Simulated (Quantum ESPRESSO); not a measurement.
# SrO: band edges against volume

How do the gap and the masses of SrO follow its volume? The cell was relaxed beforehand at this level; its volume lies 3.5 % over that of the starting entry.

Program: Quantum ESPRESSO 7.5. Level of theory: DFT PBE, scalar-relativistic, plane waves, SSSP efficiency pseudopotentials. Results are calculated unless marked as measured.

Most raw output is cut from this account.

The database entry behind the starting cell differs from later determinations by our own check (about 0.5 % short), so it need not match the best structure at ambient conditions.

## 1. Set-up

It takes space group Fm-3m (No. 225, cubic). The conventional cell has a = 5.192 Å, b = 5.192 Å, c = 5.192 Å, α = 90.00°, β = 90.00°, γ = 90.00°. Nearest to Sr lie 6 O at 2.60 Å. Nearest to O lie 6 Sr at 2.60 Å. Farther neighbours and most contacts between anions are not listed.

## 2. Ground state

The ground state of the cell from which the strained cells are made.

scf.in reads:

```
 &control
    calculation='scf',
    prefix='x',
    outdir='./tmp',
    pseudo_dir='./pseudo',
    tprnfor=.true.,
    tstress=.true.,
 /
 &system
    ibrav=0,
    nat=2,
    ntyp=2,
    ecutwfc=60.0,
    ecutrho=480.0,
    occupations='fixed',
    nbnd=10,
 /
 &electrons
    conv_thr=1.0d-12,
    mixing_beta=0.7,
    electron_maxstep=100,
 /
ATOMIC_SPECIES
 Sr     87.6200  Sr.upf
 O      15.9990  O.upf
CELL_PARAMETERS angstrom
     0.000000000    2.595955729    2.595955729
     2.595955729    0.000000000    2.595955729
     2.595955729    2.595955729    0.000000000
ATOMIC_POSITIONS crystal
 Sr     0.500000000   0.500000000   0.500000000
 O      0.000000000   0.000000000   0.000000000
K_POINTS automatic
 6 6 6 0 0 0
```

The run is started by

```console
$ OMP_NUM_THREADS=1 mpirun -n 4 pw.x -nk 4 -in scf.in > scf.out
```

Wall time 7.2 s (4 MPI ranks of Intel Xeon Platinum 8488C (Sapphire Rapids), shared host); peak memory 0.1 GiB; 28 s of CPU time.

Numbers from this step:

```yaml
free_energy: -1524.7772 eV
energy_per_atom: -762.3886 eV
volume_per_atom: 17.49 Å³
pressure: -0.015 GPa
gap_on_the_ground_state_mesh: 3.326 eV
```

At this level the gap is 3.33 eV on the k-mesh of the self-consistent run, which can miss the band edges.

## 3. Cell, V/V0 = 1

The unstrained member of the series.

Edit scf.in of step 2 so:

```diff
@@ -14,7 +14,8 @@
     ecutrho=480.0,
-    occupations='fixed',
-    nbnd=10,
+    occupations='smearing',
+    smearing='gaussian',
+    degauss=0.001,
  /
  &electrons
-    conv_thr=1.0d-12,
+    conv_thr=1.0d-10,
     mixing_beta=0.7,
```

Wall time 7.1 s (4 MPI ranks); peak memory 0.1 GiB.

The pressure is -0.02 GPa.

The run ends at a pressure of -0.02 GPa.

## 4. Band edges, V/V0 = 1

Central differences along 13 directions give the curvature at each extremum. Two step lengths are used, which the caption names.

bands.in reads:

```
 &control
  verbosity = 'high'
    calculation='bands',
    prefix='x',
    outdir='./tmp',
    pseudo_dir='./pseudo',
 /
 &system
  nbnd = 16
    ibrav=0,
    nat=2,
    ntyp=2,
    ecutwfc=60.0,
    ecutrho=480.0,
    occupations='smearing',
    smearing='gaussian',
    degauss=0.001,
 /
 &electrons
  diago_full_acc = .true.
  diago_thr_init = 1.0d-9
    conv_thr=1.0d-10,
    mixing_beta=0.7,
    electron_maxstep=100,
 /
ATOMIC_SPECIES
 Sr     87.6200  Sr.upf
 O      15.9990  O.upf
CELL_PARAMETERS angstrom
     0.000000000    2.595955729    2.595955729
     2.595955729    0.000000000    2.595955729
     2.595955729    2.595955729    0.000000000
ATOMIC_POSITIONS crystal
 Sr     0.500000000   0.500000000   0.500000000
 O      0.000000000   0.000000000   0.000000000
K_POINTS crystal
 212
   0.000000000 -0.500000000 -0.500000000 1
   0.000000000 -0.483473633 -0.483473633 1
   0.016526367 -0.500000000 -0.483473633 1
   0.016526367 -0.483473633 -0.500000000 1
   0.011685906 -0.488314094 -0.476628187 1
  -0.011685906 -0.488314094 -0.500000000 1
   0.011685906 -0.476628187 -0.488314094 1
  -0.011685906 -0.500000000 -0.488314094 1
      [... 204 more points cut here ...]
```

The run is started by

```console
$ OMP_NUM_THREADS=1 mpirun -n 4 pw.x -nk 4 -in bands.in > bands.out
```

Elapsed: 14 s, on 4 MPI ranks; peak memory 0.09 GiB; 54 s of CPU time.

Principal masses from central differences at 0.008 and 0.03 1/Å; none where several bands meet, where no mass tensor could be fitted or where the gap at the point is too small for a parabola; 0.04 and 0.08 1/Å away from Γ, extrapolated to zero step, since the plane-wave count jumps with k. Band extrema:

```
      band  point  k1    k2    k3  valleys in the zone  degeneracy  E - E_VBM (eV)  direct gap there (eV)  m1 (m_e)  m2 (m_e)  m3 (m_e)  DOS mass of one valley (m_e)  conductivity mass (m_e)  non-parabolicity (1/eV)
conduction      X   0  -0.5  -0.5                    3           1           3.326                  3.423     0.407     0.407      1.23                         0.587                    0.523                        -
conduction      Γ   0     0     0                    1           1           3.801                  3.801     0.336     0.336     0.336                         0.336                    0.336                        -
   valence      Γ   0     0     0                    1           3               0                  3.801         -         -         -                             -                        -                        -
   valence      X   0  -0.5  -0.5                    3           2         -0.0973                  3.423         -         -         -                             -                        -                        -
```

The gap is 3.326 eV. Spin–orbit coupling, left out, would remix the top valence bands.

## 5. Cell, V/V0 = 0.98

The volume is imposed; shape and ions relax where symmetry leaves them free.

The cell differs from the one that the last finished run ended in (a 3.671 → 3.647 Å, b 3.671 → 3.647 Å, c 3.671 → 3.647 Å).

Edit scf.in of step 3 so:

```diff
@@ -27,5 +27,5 @@
 CELL_PARAMETERS angstrom
-     0.000000000    2.595955729    2.595955729
-     2.595955729    0.000000000    2.595955729
-     2.595955729    2.595955729    0.000000000
+     0.000000000    2.578532682    2.578532682
+     2.578532682    0.000000000    2.578532682
+     2.578532682    2.578532682    0.000000000
 ATOMIC_POSITIONS crystal
```

The run is started by

```console
$ OMP_NUM_THREADS=1 mpirun -n 4 pw.x -nk 4 -in scf.in > scf.out
```

The job ended after 6.6 s (4 MPI ranks; peak memory 0.24 GiB; 25 s of CPU time).

A gap read on the k-mesh alone can miss the band edges.

The pressure is 1.78 GPa.

## 6. Band edges, V/V0 = 0.98

bands.in reads:

```
 &control
  verbosity = 'high'
    calculation='bands',
    prefix='x',
    outdir='./tmp',
    pseudo_dir='./pseudo',
 /
 &system
  nbnd = 16
    ibrav=0,
    nat=2,
    ntyp=2,
    ecutwfc=60.0,
    ecutrho=480.0,
    occupations='smearing',
    smearing='gaussian',
    degauss=0.001,
 /
 &electrons
  diago_full_acc = .true.
  diago_thr_init = 1.0d-9
    conv_thr=1.0d-10,
    mixing_beta=0.7,
    electron_maxstep=100,
 /
ATOMIC_SPECIES
 Sr     87.6200  Sr.upf
 O      15.9990  O.upf
CELL_PARAMETERS angstrom
     0.000000000    2.578532682    2.578532682
     2.578532682    0.000000000    2.578532682
     2.578532682    2.578532682    0.000000000
ATOMIC_POSITIONS crystal
 Sr     0.500000000   0.500000000   0.500000000
 O      0.000000000   0.000000000   0.000000000
K_POINTS crystal
 212
   0.000000000  0.500000000  0.500000000 1
   0.000000000  0.516415449  0.516415449 1
   0.016415449  0.500000000  0.516415449 1
   0.016415449  0.516415449  0.500000000 1
   0.011607475  0.511607475  0.523214950 1
  -0.011607475  0.511607475  0.500000000 1
   0.011607475  0.523214950  0.511607475 1
  -0.011607475  0.500000000  0.511607475 1
      [... 204 more points cut here ...]
```

The run is started by

```console
$ OMP_NUM_THREADS=1 mpirun -n 4 pw.x -nk 4 -in bands.in > bands.out
```

Wall time 13 s (4 MPI ranks); peak memory 0.24 GiB; 52 s of CPU time.

Principal masses from central differences at 0.008 and 0.03 1/Å; none where several bands meet, where no mass tensor could be fitted or where the gap at the point is too small for a parabola; 0.04 and 0.08 1/Å away from Γ, extrapolated to zero step, since the plane-wave count jumps with k. Band extrema:

```
      band  point  k1   k2   k3  valleys in the zone  degeneracy  E - E_VBM (eV)  direct gap there (eV)  m1 (m_e)  m2 (m_e)  m3 (m_e)  DOS mass of one valley (m_e)  conductivity mass (m_e)  non-parabolicity (1/eV)
conduction      X   0  0.5  0.5                    3           1           3.318                  3.402     0.401     0.401      1.22                         0.582                    0.517                        -
conduction      Γ   0    0    0                    1           1           3.945                  3.945     0.338     0.338     0.338                         0.338                    0.338                        -
   valence      Γ   0    0    0                    1           3               0                  3.945         -         -         -                             -                        -                        -
   valence      X   0  0.5  0.5                    3           2         -0.0836                  3.402         -         -         -                             -                        -                        -
```

The gap is 3.318 eV, -8 meV against the first member of the series.

## 7. Cell, V/V0 = 1.02

The cell differs from the one that the last finished run ended in (a 3.647 → 3.696 Å, b 3.647 → 3.696 Å, c 3.647 → 3.696 Å).

Edit scf.in of step 5 so:

```diff
@@ -27,5 +27,5 @@
 CELL_PARAMETERS angstrom
-     0.000000000    2.578532682    2.578532682
-     2.578532682    0.000000000    2.578532682
-     2.578532682    2.578532682    0.000000000
+     0.000000000    2.613147990    2.613147990
+     2.613147990    0.000000000    2.613147990
+     2.613147990    2.613147990    0.000000000
 ATOMIC_POSITIONS crystal
```

The run is started by

```console
$ OMP_NUM_THREADS=1 mpirun -n 4 pw.x -nk 4 -in scf.in > scf.out
```

Elapsed: 10 s, on 4 MPI ranks; peak memory 0.25 GiB; 39 s of CPU time.

The pressure is -1.62 GPa.

The run ends at a pressure of -1.62 GPa.

## 8. Band edges, V/V0 = 1.02

bands.in reads:

```
 &control
  verbosity = 'high'
    calculation='bands',
    prefix='x',
    outdir='./tmp',
    pseudo_dir='./pseudo',
 /
 &system
  nbnd = 16
    ibrav=0,
    nat=2,
    ntyp=2,
    ecutwfc=60.0,
    ecutrho=480.0,
    occupations='smearing',
    smearing='gaussian',
    degauss=0.001,
 /
 &electrons
  diago_full_acc = .true.
  diago_thr_init = 1.0d-9
    conv_thr=1.0d-10,
    mixing_beta=0.7,
    electron_maxstep=100,
 /
ATOMIC_SPECIES
 Sr     87.6200  Sr.upf
 O      15.9990  O.upf
CELL_PARAMETERS angstrom
     0.000000000    2.613147990    2.613147990
     2.613147990    0.000000000    2.613147990
     2.613147990    2.613147990    0.000000000
ATOMIC_POSITIONS crystal
 Sr     0.500000000   0.500000000   0.500000000
 O      0.000000000   0.000000000   0.000000000
K_POINTS crystal
 212
   0.000000000  0.500000000  0.500000000 1
   0.000000000  0.516635817  0.516635817 1
   0.016635817  0.500000000  0.516635817 1
   0.016635817  0.516635817  0.500000000 1
   0.011763299  0.511763299  0.523526598 1
  -0.011763299  0.511763299  0.500000000 1
   0.011763299  0.523526598  0.511763299 1
  -0.011763299  0.500000000  0.511763299 1
      [... 204 more points cut here ...]
```

The run is started by

```console
$ OMP_NUM_THREADS=1 mpirun -n 4 pw.x -nk 4 -in bands.in > bands.out
```

Wall time 15 s (4 MPI ranks); peak memory 0.25 GiB; 60 s of CPU time.

Principal masses from central differences at 0.008 and 0.03 1/Å; none where several bands meet, where no mass tensor could be fitted or where the gap at the point is too small for a parabola; 0.04 and 0.08 1/Å away from Γ, extrapolated to zero step, since the plane-wave count jumps with k. Band extrema:

```
      band  point  k1   k2   k3  valleys in the zone  degeneracy  E - E_VBM (eV)  direct gap there (eV)  m1 (m_e)  m2 (m_e)  m3 (m_e)  DOS mass of one valley (m_e)  conductivity mass (m_e)  non-parabolicity (1/eV)
conduction      X   0  0.5  0.5                    3           1           3.332                  3.441     0.412     0.412      1.23                         0.593                    0.529                        -
conduction      Γ   0    0    0                    1           1           3.665                  3.665     0.334     0.334     0.334                         0.334                    0.334                        -
   valence      Γ   0    0    0                    1           3               0                  3.665         -         -         -                             -                        -                        -
   valence      X   0  0.5  0.5                    3           2         -0.1089                  3.441         -         -         -                             -                        -                        -
```

The gap is 3.332 eV, +6 meV against the first member of the series.

## 9. Cell, V/V0 = 0.96

The cell differs from the one that the last finished run ended in (a 3.696 → 3.622 Å, b 3.696 → 3.622 Å, c 3.696 → 3.622 Å).

Edit scf.in of step 7 so:

```diff
@@ -27,5 +27,5 @@
 CELL_PARAMETERS angstrom
-     0.000000000    2.613147990    2.613147990
-     2.613147990    0.000000000    2.613147990
-     2.613147990    2.613147990    0.000000000
+     0.000000000    2.560870945    2.560870945
+     2.560870945    0.000000000    2.560870945
+     2.560870945    2.560870945    0.000000000
 ATOMIC_POSITIONS crystal
```

The run is started by

```console
$ OMP_NUM_THREADS=1 mpirun -n 4 pw.x -nk 4 -in scf.in > scf.out
```

The job ended after 6.3 s (4 MPI ranks; peak memory 0.25 GiB).

The pressure is 3.79 GPa.

The run ends at a pressure of 3.79 GPa.

## 10. Band edges, V/V0 = 0.96

bands.in reads:

```
 &control
  verbosity = 'high'
    calculation='bands',
    prefix='x',
    outdir='./tmp',
    pseudo_dir='./pseudo',
 /
 &system
  nbnd = 16
    ibrav=0,
    nat=2,
    ntyp=2,
    ecutwfc=60.0,
    ecutrho=480.0,
    occupations='smearing',
    smearing='gaussian',
    degauss=0.001,
 /
 &electrons
  diago_full_acc = .true.
  diago_thr_init = 1.0d-9
    conv_thr=1.0d-10,
    mixing_beta=0.7,
    electron_maxstep=100,
 /
ATOMIC_SPECIES
 Sr     87.6200  Sr.upf
 O      15.9990  O.upf
CELL_PARAMETERS angstrom
     0.000000000    2.560870945    2.560870945
     2.560870945    0.000000000    2.560870945
     2.560870945    2.560870945    0.000000000
ATOMIC_POSITIONS crystal
 Sr     0.500000000   0.500000000   0.500000000
 O      0.000000000   0.000000000   0.000000000
K_POINTS crystal
 212
   0.000000000  0.500000000  0.500000000 1
   0.000000000  0.516303011  0.516303011 1
   0.016303011  0.500000000  0.516303011 1
   0.016303011  0.516303011  0.500000000 1
   0.011527969  0.511527969  0.523055939 1
  -0.011527969  0.511527969  0.500000000 1
   0.011527969  0.523055939  0.511527969 1
  -0.011527969  0.500000000  0.511527969 1
      [... 204 more points cut here ...]
```

The run is started by

```console
$ OMP_NUM_THREADS=1 mpirun -n 4 pw.x -nk 4 -in bands.in > bands.out
```

Elapsed: 14 s, on 4 MPI ranks; peak memory 0.25 GiB.

Principal masses from central differences at 0.008 and 0.03 1/Å; none where several bands meet, where no mass tensor could be fitted or where the gap at the point is too small for a parabola; 0.04 and 0.08 1/Å away from Γ, extrapolated to zero step, since the plane-wave count jumps with k. Band extrema:

```
      band  point  k1   k2   k3  valleys in the zone  degeneracy  E - E_VBM (eV)  direct gap there (eV)  m1 (m_e)  m2 (m_e)  m3 (m_e)  DOS mass of one valley (m_e)  conductivity mass (m_e)  non-parabolicity (1/eV)
conduction      X   0  0.5  0.5                    3           1           3.308                  3.377     0.396     0.396      1.22                         0.576                    0.511                        -
conduction      Γ   0    0    0                    1           1           4.094                  4.094      0.34      0.34      0.34                          0.34                     0.34                        -
   valence      Γ   0    0    0                    1           3               0                  4.094         -         -         -                             -                        -                        -
   valence      X   0  0.5  0.5                    3           2         -0.0691                  3.377         -         -         -                             -                        -                        -
```

The gap is 3.308 eV, -18 meV against the first member of the series.

## 11. Cell, V/V0 = 1.04

The cell differs from the one that the last finished run ended in (a 3.622 → 3.720 Å, b 3.622 → 3.720 Å, c 3.622 → 3.720 Å).

Edit scf.in of step 9 so:

```diff
@@ -27,5 +27,5 @@
 CELL_PARAMETERS angstrom
-     0.000000000    2.560870945    2.560870945
-     2.560870945    0.000000000    2.560870945
-     2.560870945    2.560870945    0.000000000
+     0.000000000    2.630116959    2.630116959
+     2.630116959    0.000000000    2.630116959
+     2.630116959    2.630116959    0.000000000
 ATOMIC_POSITIONS crystal
```

The run is started by

```console
$ OMP_NUM_THREADS=1 mpirun -n 4 pw.x -nk 4 -in scf.in > scf.out
```

Elapsed: 9.7 s, on 4 MPI ranks; peak memory 0.25 GiB; 38 s of CPU time.

The pressure is -3.07 GPa.

The run ends at a pressure of -3.07 GPa.

## 12. Band edges, V/V0 = 1.04

bands.in reads:

```
 &control
  verbosity = 'high'
    calculation='bands',
    prefix='x',
    outdir='./tmp',
    pseudo_dir='./pseudo',
 /
 &system
  nbnd = 16
    ibrav=0,
    nat=2,
    ntyp=2,
    ecutwfc=60.0,
    ecutrho=480.0,
    occupations='smearing',
    smearing='gaussian',
    degauss=0.001,
 /
 &electrons
  diago_full_acc = .true.
  diago_thr_init = 1.0d-9
    conv_thr=1.0d-10,
    mixing_beta=0.7,
    electron_maxstep=100,
 /
ATOMIC_SPECIES
 Sr     87.6200  Sr.upf
 O      15.9990  O.upf
CELL_PARAMETERS angstrom
     0.000000000    2.630116959    2.630116959
     2.630116959    0.000000000    2.630116959
     2.630116959    2.630116959    0.000000000
ATOMIC_POSITIONS crystal
 Sr     0.500000000   0.500000000   0.500000000
 O      0.000000000   0.000000000   0.000000000
K_POINTS crystal
 212
   0.000000000  0.500000000  0.500000000 1
   0.000000000  0.516743845  0.516743845 1
   0.016743845  0.500000000  0.516743845 1
   0.016743845  0.516743845  0.500000000 1
   0.011839686  0.511839686  0.523679372 1
  -0.011839686  0.511839686  0.500000000 1
   0.011839686  0.523679372  0.511839686 1
  -0.011839686  0.500000000  0.511839686 1
      [... 204 more points cut here ...]
```

The run is started by

```console
$ OMP_NUM_THREADS=1 mpirun -n 4 pw.x -nk 4 -in bands.in > bands.out
```

It took 13 s on 4 MPI ranks; peak memory 0.25 GiB.

Principal masses from central differences at 0.008 and 0.03 1/Å; none where several bands meet, where no mass tensor could be fitted or where the gap at the point is too small for a parabola; 0.04 and 0.08 1/Å away from Γ, extrapolated to zero step, since the plane-wave count jumps with k. Band extrema:

```
      band  point  k1   k2   k3  valleys in the zone  degeneracy  E - E_VBM (eV)  direct gap there (eV)  m1 (m_e)  m2 (m_e)  m3 (m_e)  DOS mass of one valley (m_e)  conductivity mass (m_e)  non-parabolicity (1/eV)
conduction      X   0  0.5  0.5                    3           1           3.335                  3.455     0.417     0.417      1.23                         0.598                    0.535                        -
conduction      Γ   0    0    0                    1           1           3.534                  3.534     0.332     0.332     0.332                         0.332                    0.332                        -
   valence      Γ   0    0    0                    1           3               0                  3.534         -         -         -                             -                        -                        -
   valence      X   0  0.5  0.5                    3           2         -0.1201                  3.455         -         -         -                             -                        -                        -
```

The gap is 3.335 eV, +10 meV against the first member of the series.

## 13. Cell, V/V0 = 0.94

The cell differs from the one that the last finished run ended in (a 3.720 → 3.596 Å, b 3.720 → 3.596 Å, c 3.720 → 3.596 Å).

Edit scf.in of step 11 so:

```diff
@@ -27,5 +27,5 @@
 CELL_PARAMETERS angstrom
-     0.000000000    2.630116959    2.630116959
-     2.630116959    0.000000000    2.630116959
-     2.630116959    2.630116959    0.000000000
+     0.000000000    2.542962171    2.542962171
+     2.542962171    0.000000000    2.542962171
+     2.542962171    2.542962171    0.000000000
 ATOMIC_POSITIONS crystal
```

The run is started by

```console
$ OMP_NUM_THREADS=1 mpirun -n 4 pw.x -nk 4 -in scf.in > scf.out
```

Wall time 6.8 s (4 MPI ranks); peak memory 0.26 GiB; 26 s of CPU time.

The pressure is 6.03 GPa.

The run ends at a pressure of 6.03 GPa.

(Part 1 of 2 ends here.)

[Launcher and loader lines and one remark on files are left out of these logs.]

[Logs are printed without paths, hosts, clocks, repeated set-up lines and the standing remarks that a program may print on its own settings, such as how far it seeks lower states.]

[Hosts, paths, dates, database ids (printed as entryN), source tags and the programs' standing remarks are cut or masked in the printed files.]
